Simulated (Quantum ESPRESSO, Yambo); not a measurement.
A series of runs on NaCl (Fm-3m).

The database entry behind the starting cell differs from later determinations by our own check (an axis about 0.4 % short against later determinations), so it need not match the best structure at ambient conditions.

Symmetry: Fm-3m, No. 225, cubic system. The conventional cell has a = 5.620 Å, b = 5.620 Å, c = 5.620 Å, α = 90.00°, β = 90.00°, γ = 90.00°. Nearest to Na lie 6 Cl at 2.81 Å. Nearest to Cl lie 6 Na at 2.81 Å. Farther neighbours and most contacts between anions are not listed.

```xyz
2
Lattice="0.0000 2.8100 2.8100 2.8100 0.0000 2.8100 2.8100 2.8100 0.0000" Properties=species:S:1:pos:R:3 pbc="T T T"
Na    0.0000    0.0000    0.0000
Cl    2.8100    2.8100    2.8100
```

The cell and positions come from the Crystallography Open Database and are kept as given unless a step says otherwise.

G0W0 on PBE (4×4×4 mesh, Godby-Needs plasmon pole) with the bands raised and the other setting held. Program: Yambo 5.3.0.

```csv
run,1000 / bands,G0W0 gap (eV)
"531 bands, screening to 210.9 eV",1.883,8.181
"382 bands, screening to 210.9 eV",2.618,8.175
"140 bands, screening to 210.9 eV",7.143,8.093
"73 bands, screening to 210.9 eV",13.7,8.000
"38 bands, screening to 210.9 eV",26.32,7.926
```

**Question.** Fit the values against 1000 / bands by a straight line and predict the withheld run, 251 bands, screening to 210.9 eV (1000 / bands = 3.984). How good is the prediction?

Least squares: the means are x = 10.33 and y = 8.075 eV; Σ(x − x̄)(y − ȳ) = -4.351 and Σ(x − x̄)² = 407.9, so the slope is -0.01067.

G0W0: 8.185 −0.01067 x eV, with an r.m.s. residual of 0.024 eV. It predicts 8.143 eV; the run gave 8.155 eV, a miss of +0.012 eV, 5 % of the range of the series. The prediction is good.

An intercept here is a limit in this one setting alone. Bands and cutoff are coupled, so one setting never gives the basis limit.

Limits: not at the basis limit; coarse k mesh.

Measured cost of this study's runs, whether or not they are used above (PBE, NaCl, 2 atoms, cutoff 76 Ry), all on 4 MPI ranks of Arm Neoverse V1, shared host:

| program | run | k-mesh | bands | wall time |
| --- | --- | --- | --- | --- |
| Quantum ESPRESSO's pw.x | SCF | 6×6×6 | – | 4.3 s |
| Quantum ESPRESSO's pw.x | states at fixed density | 4×4×4 | 531 | 89 s |

Each time is that of one step. Some steps read the files of earlier runs, which need not all be listed here.

[Paths, hosts, dates, memory and timing lines, banners, echoed tables and standing remarks are left out of the program output.]

[Logs are printed without paths, hosts, clocks, repeated set-up lines and the standing remarks that a program may print on its own settings, such as how far it seeks lower states.]

[Runs of the session that timed out or met a known fault of the program may be left out.]

[Hosts, paths, dates, database ids (printed as entryN), source tags and the programs' standing remarks are cut or masked in the printed files.]

[This study's Quantum ESPRESSO runs used version 7.5.]
